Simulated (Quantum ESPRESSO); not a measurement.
Entries from a set of simulations; values are calculated unless marked as measured. Some values are withheld and marked by numbers in brackets.

MgH2 (P4_2/mnm): cell and dielectric tensors by ph.x. It takes space group P4_2/mnm (No. 136, tetragonal). Conventional cell: a = 4.475 Å, b = 4.475 Å, c = 3.008 Å, α = 90.00°, β = 90.00°, γ = 90.00°. Nearest to Mg lie 6 H at 1.93 to 1.95 Å. Nearest to H lie 3 Mg at 1.93 to 1.95 Å. Farther neighbours are not listed. The calculation used Quantum ESPRESSO plane-wave DFT, PBEsol, GBRV 1.5 PBEsol potentials; DFPT dielectric tensors, Born charges and zone-centre modes of the host (and 1 further level or step) in Quantum ESPRESSO 7.5, with pp set GBRV 1.5 PBEsol, k points 6x6x8 Gamma-centred, cutoff 544.228 eV, 16 bands, potential files H: h_pbesol_v1.4.uspp.F.UPF, Mg: mg_pbesol_v1.4.uspp.F.UPF, valence H: 1.0, Mg: 10.0 e, potential kinds H: us, Mg: us, cell from relaxed with Quantum ESPRESSO at this level in an earlier run in one of its runs. The electronic dielectric constant, mean is [1] and the static dielectric constant, mean is 10.87. The lowest optical mode is 178 cm⁻¹ and the highest optical mode without the long-range field is 1474 cm⁻¹. It took 2 runs, 5.6 min in all on 8 MPI ranks of Arm Neoverse N1, shared host (the runs of this entry).

```
CELL_PARAMETERS angstrom
4.47517 0.00000 0.00000
0.00000 4.47517 0.00000
0.00000 0.00000 3.00761
ATOMIC_POSITIONS crystal
Mg 0.50000 0.50000 0.50000
Mg 0.00000 0.00000 0.00000
H 0.69556 0.69556 0.00000
H 0.80444 0.19556 0.50000
H 0.30444 0.30444 0.00000
H 0.19556 0.80444 0.50000
```

**Question.** What are the withheld values?

[1] electronic dielectric constant, mean (MgH2 (P4_2/mnm)): 4.18. The electrons alone screen by 4.18 on average and the ions raise this to 10.87, so the ions give 62 % of the static constant.

[Logs are printed without paths, hosts, clocks, repeated set-up lines and the standing remarks that a program may print on its own settings, such as how far it seeks lower states.]

[Hosts, paths, dates, database ids (printed as entryN), source tags and the programs' standing remarks are cut or masked in the printed files.]
